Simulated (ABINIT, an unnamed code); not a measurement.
# Quasiparticle gap of AlN (P6_3/mmc) in ABINIT, part 2 of 3

How does a plane-wave GW calculation on AlN (P6_3/mmc) run from the first input to the gap?

ABINIT 10.8.3.22 (patched build); LDA and many-body steps on it, plane waves. Known limits of the many-body steps: not at the basis limit; coarse k mesh.

So far. Step 2 (Ground state): The gap is direct, at Γ.

### 3. Bands along the symmetry lines

Level of this step: DFT, LDA, plane waves, norm-conserving pseudopotentials (ABINIT).

The cheap functional maps the bands first; the places of the edges decide which points the dearer methods must see.

Contents of run.abi:

```
acell 3*1.0 Angstrom
rprim 
  3.312115741816 -0.000000000004 0.000000000000
  -1.656057870905 2.868376372688 0.000000000000
  0.000000000000 0.000000000000 4.187563000000
ntypat 2
znucl 13 7
natom 4
typat 1 1 2 2
xred 
  0.333333333333 0.666666666667 0.750000000000
  0.666666666667 0.333333333333 0.250000000000
  0.333333333333 0.666666666667 0.250000000000
  0.666666666667 0.333333333333 0.750000000000
pp_dirpath "pseudos"
pseudos "Al.upf, N.upf"
ecut 36
iscf -2
irdden 1
kptopt 0
nkpt 75
kpt 
  0.00000000 0.00000000 0.00000000
  0.06250000 0.00000000 0.00000000
  0.12500000 0.00000000 0.00000000
  0.18750000 0.00000000 0.00000000
  0.25000000 0.00000000 0.00000000
  0.31250000 0.00000000 0.00000000
  0.37500000 0.00000000 0.00000000
  0.43750000 0.00000000 0.00000000
  0.50000000 0.00000000 0.00000000
  0.47916667 0.04166667 0.00000000
  0.45833333 0.08333333 0.00000000
  0.43750000 0.12500000 0.00000000
  0.41666666 0.16666666 0.00000000
  0.39583333 0.20833333 0.00000000
  0.37500000 0.25000000 0.00000000
  0.35416666 0.29166666 0.00000000
  0.33333333 0.33333333 0.00000000
  0.29166666 0.29166666 0.00000000
  0.25000000 0.25000000 0.00000000
  0.20833333 0.20833333 0.00000000
  0.16666666 0.16666666 0.00000000
  0.12500000 0.12500000 0.00000000
  0.08333333 0.08333333 0.00000000
  0.04166667 0.04166667 0.00000000
  0.00000000 0.00000000 0.00000000
  0.00000000 0.00000000 0.06250000
  0.00000000 0.00000000 0.12500000
  0.00000000 0.00000000 0.18750000
  0.00000000 0.00000000 0.25000000
  0.00000000 0.00000000 0.31250000
  0.00000000 0.00000000 0.37500000
  0.00000000 0.00000000 0.43750000
  0.00000000 0.00000000 0.50000000
  0.06250000 0.00000000 0.50000000
  0.12500000 0.00000000 0.50000000
  0.18750000 0.00000000 0.50000000
  0.25000000 0.00000000 0.50000000
  0.31250000 0.00000000 0.50000000
  0.37500000 0.00000000 0.50000000
  0.43750000 0.00000000 0.50000000
  0.50000000 0.00000000 0.50000000
  0.47916667 0.04166667 0.50000000
  0.45833333 0.08333333 0.50000000
  0.43750000 0.12500000 0.50000000
  0.41666666 0.16666666 0.50000000
  0.39583333 0.20833333 0.50000000
  0.37500000 0.25000000 0.50000000
  0.35416666 0.29166666 0.50000000
  0.33333333 0.33333333 0.50000000
  0.29166666 0.29166666 0.50000000
  0.25000000 0.25000000 0.50000000
  0.20833333 0.20833333 0.50000000
  0.16666666 0.16666666 0.50000000
  0.12500000 0.12500000 0.50000000
  0.08333333 0.08333333 0.50000000
  0.04166667 0.04166667 0.50000000
  0.00000000 0.00000000 0.50000000
  0.50000000 0.00000000 0.50000000
  0.50000000 0.00000000 0.43750000
  0.50000000 0.00000000 0.37500000
  0.50000000 0.00000000 0.31250000
  0.50000000 0.00000000 0.25000000
  0.50000000 0.00000000 0.18750000
  0.50000000 0.00000000 0.12500000
  0.50000000 0.00000000 0.06250000
  0.50000000 0.00000000 0.00000000
  0.33333333 0.33333333 0.50000000
  0.33333333 0.33333333 0.43750000
  0.33333333 0.33333333 0.37500000
  0.33333333 0.33333333 0.31250000
  0.33333333 0.33333333 0.25000000
  0.33333333 0.33333333 0.18750000
  0.33333333 0.33333333 0.12500000
  0.33333333 0.33333333 0.06250000
  0.33333333 0.33333333 0.00000000
istwfk *1
nband 15
nbdbuf 2
tolwfr 1e-08
nstep 40
prtwf 0
prtvol 0
indata_prefix "in"
outdata_prefix "out"
tmpdata_prefix "tmp"
```

Run with:

```
> abinit run.abi > log
```

Numbers of over 12 decimals in the logs are rounded to 6 here.

The program printed:

```text
.Version 10.8.3.22 of ABINIT. v10.8.2 released Aug 2026.

 Symmetries : space group P6_3/m m c (#194); Bravais hP (primitive hexag.)
[... echo of the input left out ...]
== DATASET  1 ==================================================================
-   mpi_nproc: 1, omp_nthreads: -1 (-1 if OMP is not activated)

--- !DatasetInfo
iteration_state: {dtset: 1, }
dimensions: {natom: 4, nkpt: 75, mband: 15, nsppol: 1, nspinor: 1, nspden: 1, mpw: 2805, }
cutoff_energies: {ecut:  36.0, pawecutdg:  -1.0, }
electrons: {nelect:   1.60000000E+01, charge:   0.00000000E+00, occopt:   1.00000000E+00, tsmear:   1.00000000E-02, }

 Real(R)+Recip(G) space primitive vectors, cartesian coordinates (Bohr,Bohr^-1):
 R(1)=  6.2589916  0.0000000  0.0000000  G(1)=  0.1597701  0.0922433  0.0000000
 R(2)= -3.1294958  5.4204458  0.0000000  G(2)=  0.0000000  0.1844867  0.0000000
 R(3)=  0.0000000  0.0000000  7.9133472  G(3)=  0.0000000  0.0000000  0.1263688
 Unit cell volume ucvol=  2.6847237E+02 bohr^3
 Angles (23,13,12)=  9.00000000E+01  9.00000000E+01  1.20000000E+02 degrees

 getcut: wavevector=  0.0000  0.0000  0.0000  ngfft=  36  36  45
         ecut(hartree)=     36.000   => boxcut(ratio)=   2.05862

--- Pseudopotential description ------------------------------------------------
- Al Generated using ONCVPSP code by D. R. Hamann
- 13.00000   3.00000  180309                  znucl, zion, pspdat
12 -1012 2 -1 1854                            pspcod,pspxc,lmax,lloc,mmax
     nproj     2     2     2
  pspatm : epsatm=    0.57439143
         --- l  ekb(1:nproj) -->
             0    5.725870    0.726131
             1    6.190420    0.914022
             2   -4.229503   -0.925599
 pspatm: atomic psp has been read  and splines computed

- N Generated using ONCVPSP code by D. R. Hamann
-  7.00000   5.00000  180309                  znucl, zion, pspdat
12 -1012 1 -1 1058                            pspcod,pspxc,lmax,lloc,mmax
     nproj     2     2     0
  pspatm : epsatm=    5.30777321
         --- l  ekb(1:nproj) -->
[...]
pspatm: atomic psp has been read  and splines computed

--------------------------------------------------------------------------------

================================================================================
 prteigrs : about to open file out_EIG
 Non-SCF case, kpt    1 (  0.00000  0.00000  0.00000), residuals and eigenvalues=
  3.10E-09  5.30E-09  5.20E-09  2.03E-09  5.71E-09  5.97E-09  9.35E-09  3.14E-09
  7.81E-09  7.81E-09  1.41E-09  4.52E-09  6.11E-09  2.07E-05  3.53E-04
 -3.3554E-01 -1.9833E-01  2.1603E-02  1.5479E-01  1.5479E-01  2.1596E-01
  2.1596E-01  2.7484E-01  3.9603E-01  4.3142E-01  5.7190E-01  5.7190E-01
[...]
Non-SCF case, kpt    2 (  0.06250  0.00000  0.00000), residuals and eigenvalues=
  8.25E-09  2.47E-09  1.91E-09  3.40E-09  3.54E-09  3.34E-09  5.76E-09  5.25E-09
[...]
Non-SCF case, kpt   74 (  0.33333  0.33333  0.06250), residuals and eigenvalues=
[...]
Non-SCF case, kpt   75 (  0.33333  0.33333  0.00000), residuals and eigenvalues=
[...]
-2.3984E-01 -2.3984E-01  2.7583E-02  1.0839E-01  1.0839E-01  1.3657E-01
  1.3657E-01  1.8141E-01  4.6324E-01  4.9807E-01  5.9167E-01  5.9167E-01
[...]
--- !ResultsGS
iteration_state: {dtset: 1, }
comment   : Summary of ground state results
lattice_vectors:
- [  6.2589916,  -0.0000000,   0.0000000, ]
- [ -3.1294958,   5.4204458,   0.0000000, ]
- [  0.0000000,   0.0000000,   7.9133472, ]
lattice_lengths: [   6.25899,    6.25899,    7.91335, ]
lattice_angles: [ 90.000,  90.000, 120.000, ] # degrees, (23, 13, 12)
lattice_volume:   2.6847237E+02
convergence: {deltae:  0.000E+00, res2:  0.000E+00, residm:  9.997E-09, diffor:  0.000E+00, }
etotal    :  -2.56715052E+01
entropy   :   0.00000000E+00
fermie    :   2.74842722E-01
cartesian_stress_tensor: null
pressure_GPa: null
xred      :
- [  3.3333E-01,   6.6667E-01,   7.5000E-01, Al]
- [  6.6667E-01,   3.3333E-01,   2.5000E-01, Al]
- [  3.3333E-01,   6.6667E-01,   2.5000E-01,  N]
- [  6.6667E-01,   3.3333E-01,   7.5000E-01,  N]
cartesian_forces: null
force_length_stats: {min: null, max: null, mean: null, }

 Integrated electronic density in atomic spheres:
 ------------------------------------------------
 Atom  Sphere_radius  Integrated_density
[...]
================================================================================

 ----iterations are completed or convergence reached----

 Mean square residual over all n,k,spin=   52.450E-10; max=  99.965E-10
 reduced coordinates (array xred) for    4 atoms
[...]
0.333333333333      0.666666666667      0.250000000000
       0.666666666667      0.333333333333      0.750000000000

 cartesian coordinates (angstrom) at end:
    1      2e-12     1.912251     3.140672
    2      1.656058     0.956125     1.046891
    3      2e-12     1.912251     1.046891
    4      1.656058     0.956125     3.140672
 length scales=  1.889726125908  1.889726125908  1.889726125908 bohr
              =  1.000000000000  1.000000000000  1.000000000000 angstroms
 prteigrs : about to open file out_EIG
 Eigenvalues (hartree) for nkpt=  75  k points:
 kpt#   1, nband= 15, wtk=  1.00000, kpt=  0.0000  0.0000  0.0000 (reduced coord)
[...]
kpt#   2, nband= 15, wtk=  1.00000, kpt=  0.0625  0.0000  0.0000 (reduced coord)
[...]
kpt#   3, nband= 15, wtk=  1.00000, kpt=  0.1250  0.0000  0.0000 (reduced coord)
[...]
kpt#  74, nband= 15, wtk=  1.00000, kpt=  0.3333  0.3333  0.0625 (reduced coord)
  -0.23955   -0.23955    0.02852    0.09800    0.09800    0.14768    0.14768    0.17862
   0.46661    0.49866    0.59172    0.59172    0.68049    0.69609    0.69609
 kpt#  75, nband= 15, wtk=  1.00000, kpt=  0.3333  0.3333  0.0000 (reduced coord)
  -0.23984   -0.23984    0.02758    0.10839    0.10839    0.13657    0.13657    0.18141
   0.46324    0.49807    0.59167    0.59167    0.68043    0.70901    0.71080

== END DATASET(S) ==============================================================
================================================================================

 -outvars: echo values of variables after computation  --------
            nband          15
             nkpt          75
          spgroup         194
 [... the other variables as echoed above ...]

 Calculation completed.
```

This step gave:

- gap: 3.298 eV
- k of the valence top: 0, 0, 0
- k of the conduction bottom: 0, 0, 0
- least direct gap: 3.298 eV

The gap is 3.298 eV, as in the run before at this level.

Electronic bands along the path, in eV, zero at the top of the highest filled band; v1 is the highest filled band, c1 the lowest empty one:

```
    point     v4     v3     v2     v1    c1    c2    c3    c4
        Γ  -3.27  -1.60  -1.60   0.00  3.30  4.26  8.08  8.08
  halfway  -3.98  -3.21  -1.44  -1.11  4.64  5.98  7.59  8.71
        M  -4.49  -4.32  -2.89  -1.46  3.74  7.01  7.12  9.15
  halfway  -4.49  -4.27  -3.08  -2.02  4.87  5.85  7.89  8.76
        K  -4.53  -3.76  -3.76  -2.54  5.13  6.07  8.62  8.62
  halfway  -4.93  -2.99  -1.74  -1.42  5.23  6.51  7.08  7.65
        Γ  -3.27  -1.60  -1.60   0.00  3.30  4.26  8.08  8.08
  halfway  -3.04  -1.86  -1.86  -1.38  4.39  4.91  7.84  7.84
        A  -2.47  -2.47  -2.47  -2.47  5.59  5.59  8.29  8.29
  halfway  -2.89  -2.89  -1.87  -1.87  5.29  5.29  8.92  8.92
        L  -3.25  -3.25  -1.74  -1.74  4.98  4.98  9.13  9.13
  halfway  -4.33  -4.33  -1.12  -1.12  5.74  5.74  8.84  8.84
        H  -5.16  -5.16  -0.81  -0.81  6.77  6.77  7.96  7.96
  halfway  -3.44  -3.44  -1.53  -1.53  5.52  5.52  8.83  8.83
        A  -2.47  -2.47  -2.47  -2.47  5.59  5.59  8.29  8.29
jump to L  -3.25  -3.25  -1.74  -1.74  4.98  4.98  9.13  9.13
  halfway  -4.16  -3.43  -2.08  -1.50  4.39  4.96  8.95  9.87
        M  -4.49  -4.32  -2.89  -1.46  3.74  7.01  7.12  9.15
jump to H  -5.16  -5.16  -0.81  -0.81  6.77  6.77  7.96  7.96
  halfway  -6.11  -3.53  -1.91  -1.91  6.20  6.32  8.47  8.47
        K  -4.53  -3.76  -3.76  -2.54  5.13  6.07  8.62  8.62
```

### 4. Empty states on the mesh, 3×3×2 mesh, 31 bands

The sums over transitions need many empty states on a uniform mesh; this step solves for them.

Contents of run.abi:

```
acell 3*1.0 Angstrom
rprim 
  3.312115741816 -0.000000000004 0.000000000000
  -1.656057870905 2.868376372688 0.000000000000
  0.000000000000 0.000000000000 4.187563000000
ntypat 2
znucl 13 7
natom 4
typat 1 1 2 2
xred 
  0.333333333333 0.666666666667 0.750000000000
  0.666666666667 0.333333333333 0.250000000000
  0.333333333333 0.666666666667 0.250000000000
  0.666666666667 0.333333333333 0.750000000000
pp_dirpath "pseudos"
pseudos "Al.upf, N.upf"
ecut 36
ngkpt 3 3 2
nshiftk 1
shiftk 0 0 0
kptopt 1
chksymbreak 0
iscf -2
irdden 1
istwfk *1
nband 31
nbdbuf 4
tolwfr 1e-09
nstep 60
prtvol 0
indata_prefix "in"
outdata_prefix "out"
tmpdata_prefix "tmp"
```

Run with:

```
> abinit run.abi > log
```

The program printed:

```text
.Version 10.8.3.22 of ABINIT. v10.8.2 released Aug 2026.

 Symmetries : space group P6_3/m m c (#194); Bravais hP (primitive hexag.)
[... echo of the input left out ...]
== DATASET  1 ==================================================================
-   mpi_nproc: 1, omp_nthreads: -1 (-1 if OMP is not activated)

--- !DatasetInfo
iteration_state: {dtset: 1, }
dimensions: {natom: 4, nkpt: 6, mband: 31, nsppol: 1, nspinor: 1, nspden: 1, mpw: 2794, }
cutoff_energies: {ecut:  36.0, pawecutdg:  -1.0, }
electrons: {nelect:   1.60000000E+01, charge:   0.00000000E+00, occopt:   1.00000000E+00, tsmear:   1.00000000E-02, }

 Real(R)+Recip(G) space primitive vectors, cartesian coordinates (Bohr,Bohr^-1):
 R(1)=  6.2589916  0.0000000  0.0000000  G(1)=  0.1597701  0.0922433  0.0000000
 R(2)= -3.1294958  5.4204458  0.0000000  G(2)=  0.0000000  0.1844867  0.0000000
 R(3)=  0.0000000  0.0000000  7.9133472  G(3)=  0.0000000  0.0000000  0.1263688
 Unit cell volume ucvol=  2.6847237E+02 bohr^3
 Angles (23,13,12)=  9.00000000E+01  9.00000000E+01  1.20000000E+02 degrees

 getcut: wavevector=  0.0000  0.0000  0.0000  ngfft=  36  36  45
         ecut(hartree)=     36.000   => boxcut(ratio)=   2.05862

--- Pseudopotential description ------------------------------------------------
- Al Generated using ONCVPSP code by D. R. Hamann
- 13.00000   3.00000  180309                  znucl, zion, pspdat
12 -1012 2 -1 1854                            pspcod,pspxc,lmax,lloc,mmax
     nproj     2     2     2
  pspatm : epsatm=    0.57439143
         --- l  ekb(1:nproj) -->
             0    5.725870    0.726131
             1    6.190420    0.914022
             2   -4.229503   -0.925599
 pspatm: atomic psp has been read  and splines computed

- N Generated using ONCVPSP code by D. R. Hamann
-  7.00000   5.00000  180309                  znucl, zion, pspdat
12 -1012 1 -1 1058                            pspcod,pspxc,lmax,lloc,mmax
     nproj     2     2     0
  pspatm : epsatm=    5.30777321
         --- l  ekb(1:nproj) -->
[...]
pspatm: atomic psp has been read  and splines computed

--------------------------------------------------------------------------------

================================================================================
 prteigrs : about to open file out_EIG
 Non-SCF case, kpt    1 (  0.00000  0.00000  0.00000), residuals and eigenvalues=
  4.87E-10  3.05E-10  3.27E-10  1.99E-10  8.69E-10  3.05E-10  5.32E-10  5.50E-10
  2.28E-10  8.28E-11  1.96E-10  4.76E-10  2.70E-10  8.66E-10  3.05E-10  1.34E-10
  3.93E-10  6.75E-10  1.90E-10  6.09E-10  2.07E-10  6.95E-10  4.20E-10  5.20E-10
  3.72E-10  7.96E-10  2.04E-10  8.35E-10  4.21E-08  2.98E-06  1.20E-06
 -3.3554E-01 -1.9833E-01  2.1603E-02  1.5479E-01  1.5479E-01  2.1596E-01
  2.1596E-01  2.7484E-01  3.9603E-01  4.3142E-01  5.7190E-01  5.7190E-01
  6.8118E-01  6.8118E-01  7.0279E-01  7.1188E-01  7.1188E-01  7.4011E-01
  8.6446E-01  8.6446E-01  9.0598E-01  9.4189E-01  1.0929E+00  1.0946E+00
  1.1681E+00  1.1681E+00  1.2553E+00  1.2553E+00  1.4380E+00  1.4380E+00
  1.4520E+00
 prteigrs : prtvol=0 or 1, do not print more k-points.

--- !ResultsGS
iteration_state: {dtset: 1, }
comment   : Summary of ground state results
lattice_vectors:
- [  6.2589916,  -0.0000000,   0.0000000, ]
- [ -3.1294958,   5.4204458,   0.0000000, ]
- [  0.0000000,   0.0000000,   7.9133472, ]
lattice_lengths: [   6.25899,    6.25899,    7.91335, ]
lattice_angles: [ 90.000,  90.000, 120.000, ] # degrees, (23, 13, 12)
lattice_volume:   2.6847237E+02
convergence: {deltae:  0.000E+00, res2:  0.000E+00, residm:  9.675E-10, diffor:  0.000E+00, }
etotal    :  -2.56715052E+01
entropy   :   0.00000000E+00
fermie    :   2.74842722E-01
cartesian_stress_tensor: null
pressure_GPa: null
xred      :
- [  3.3333E-01,   6.6667E-01,   7.5000E-01, Al]
- [  6.6667E-01,   3.3333E-01,   2.5000E-01, Al]
- [  3.3333E-01,   6.6667E-01,   2.5000E-01,  N]
- [  6.6667E-01,   3.3333E-01,   7.5000E-01,  N]
cartesian_forces: null
force_length_stats: {min: null, max: null, mean: null, }

 Integrated electronic density in atomic spheres:
 ------------------------------------------------
 Atom  Sphere_radius  Integrated_density
[...]
================================================================================

 ----iterations are completed or convergence reached----

 Mean square residual over all n,k,spin=   41.087E-11; max=  96.749E-11
 reduced coordinates (array xred) for    4 atoms
[...]
0.333333333333      0.666666666667      0.250000000000
       0.666666666667      0.333333333333      0.750000000000

 cartesian coordinates (angstrom) at end:
    1      2e-12     1.912251     3.140672
    2      1.656058     0.956125     1.046891
    3      2e-12     1.912251     1.046891
    4      1.656058     0.956125     3.140672
 length scales=  1.889726125908  1.889726125908  1.889726125908 bohr
              =  1.000000000000  1.000000000000  1.000000000000 angstroms
 prteigrs : about to open file out_EIG
 Eigenvalues (hartree) for nkpt=   6  k points:
 kpt#   1, nband= 31, wtk=  0.05556, kpt=  0.0000  0.0000  0.0000 (reduced coord)
  -0.33554   -0.19833    0.02160    0.15479    0.15479    0.21596    0.21596    0.27484
   0.39603    0.43142    0.57190    0.57190    0.68118    0.68118    0.70279    0.71188
   0.71188    0.74011    0.86446    0.86446    0.90598    0.94189    1.09291    1.09464
   1.16813    1.16813    1.25532    1.25532    1.43800    1.43800    1.45198
 prteigrs : prtvol=0 or 1, do not print more k-points.

== END DATASET(S) ==============================================================
================================================================================

 -outvars: echo values of variables after computation  --------
            nband          31
             nkpt           6
          spgroup         194
 [... the other variables as echoed above ...]

 Calculation completed.
```

Numbers from this step:

| Property | Result |
| --- | --- |
| gap | 3.298 eV |
| k of the valence top | 0, 0, 0 |
| k of the conduction bottom | 0, 0, 0 |
| least direct gap | 3.298 eV |
| k points computed | 6 |
| lowest point of the top converged band, above the valence top | 25.79 eV |

On this mesh the gap is 3.298 eV.

[end of part 2 of 3]

[Paths, hosts, dates, memory and timing lines, banners, echoed tables and standing remarks are left out of the program output.]

[Logs are printed without paths, hosts, clocks, repeated set-up lines and the standing remarks that a program may print on its own settings, such as how far it seeks lower states.]

[Runs of the session that timed out or met a known fault of the program may be left out.]

[Hosts, paths, dates, database ids (printed as entryN), source tags and the programs' standing remarks are cut or masked in the printed files.]

[G0W0 gaps are taken among the corrected bands and points alone; a level outside them can change the order at an edge.]

[Where the unnamed code stands beside ABINIT at settings called matched, ABINIT's density can come from a denser mesh and the files from another edition; pairs whose starting gaps differed by over 0.03 eV were left out, so agreement reads better than it is.]
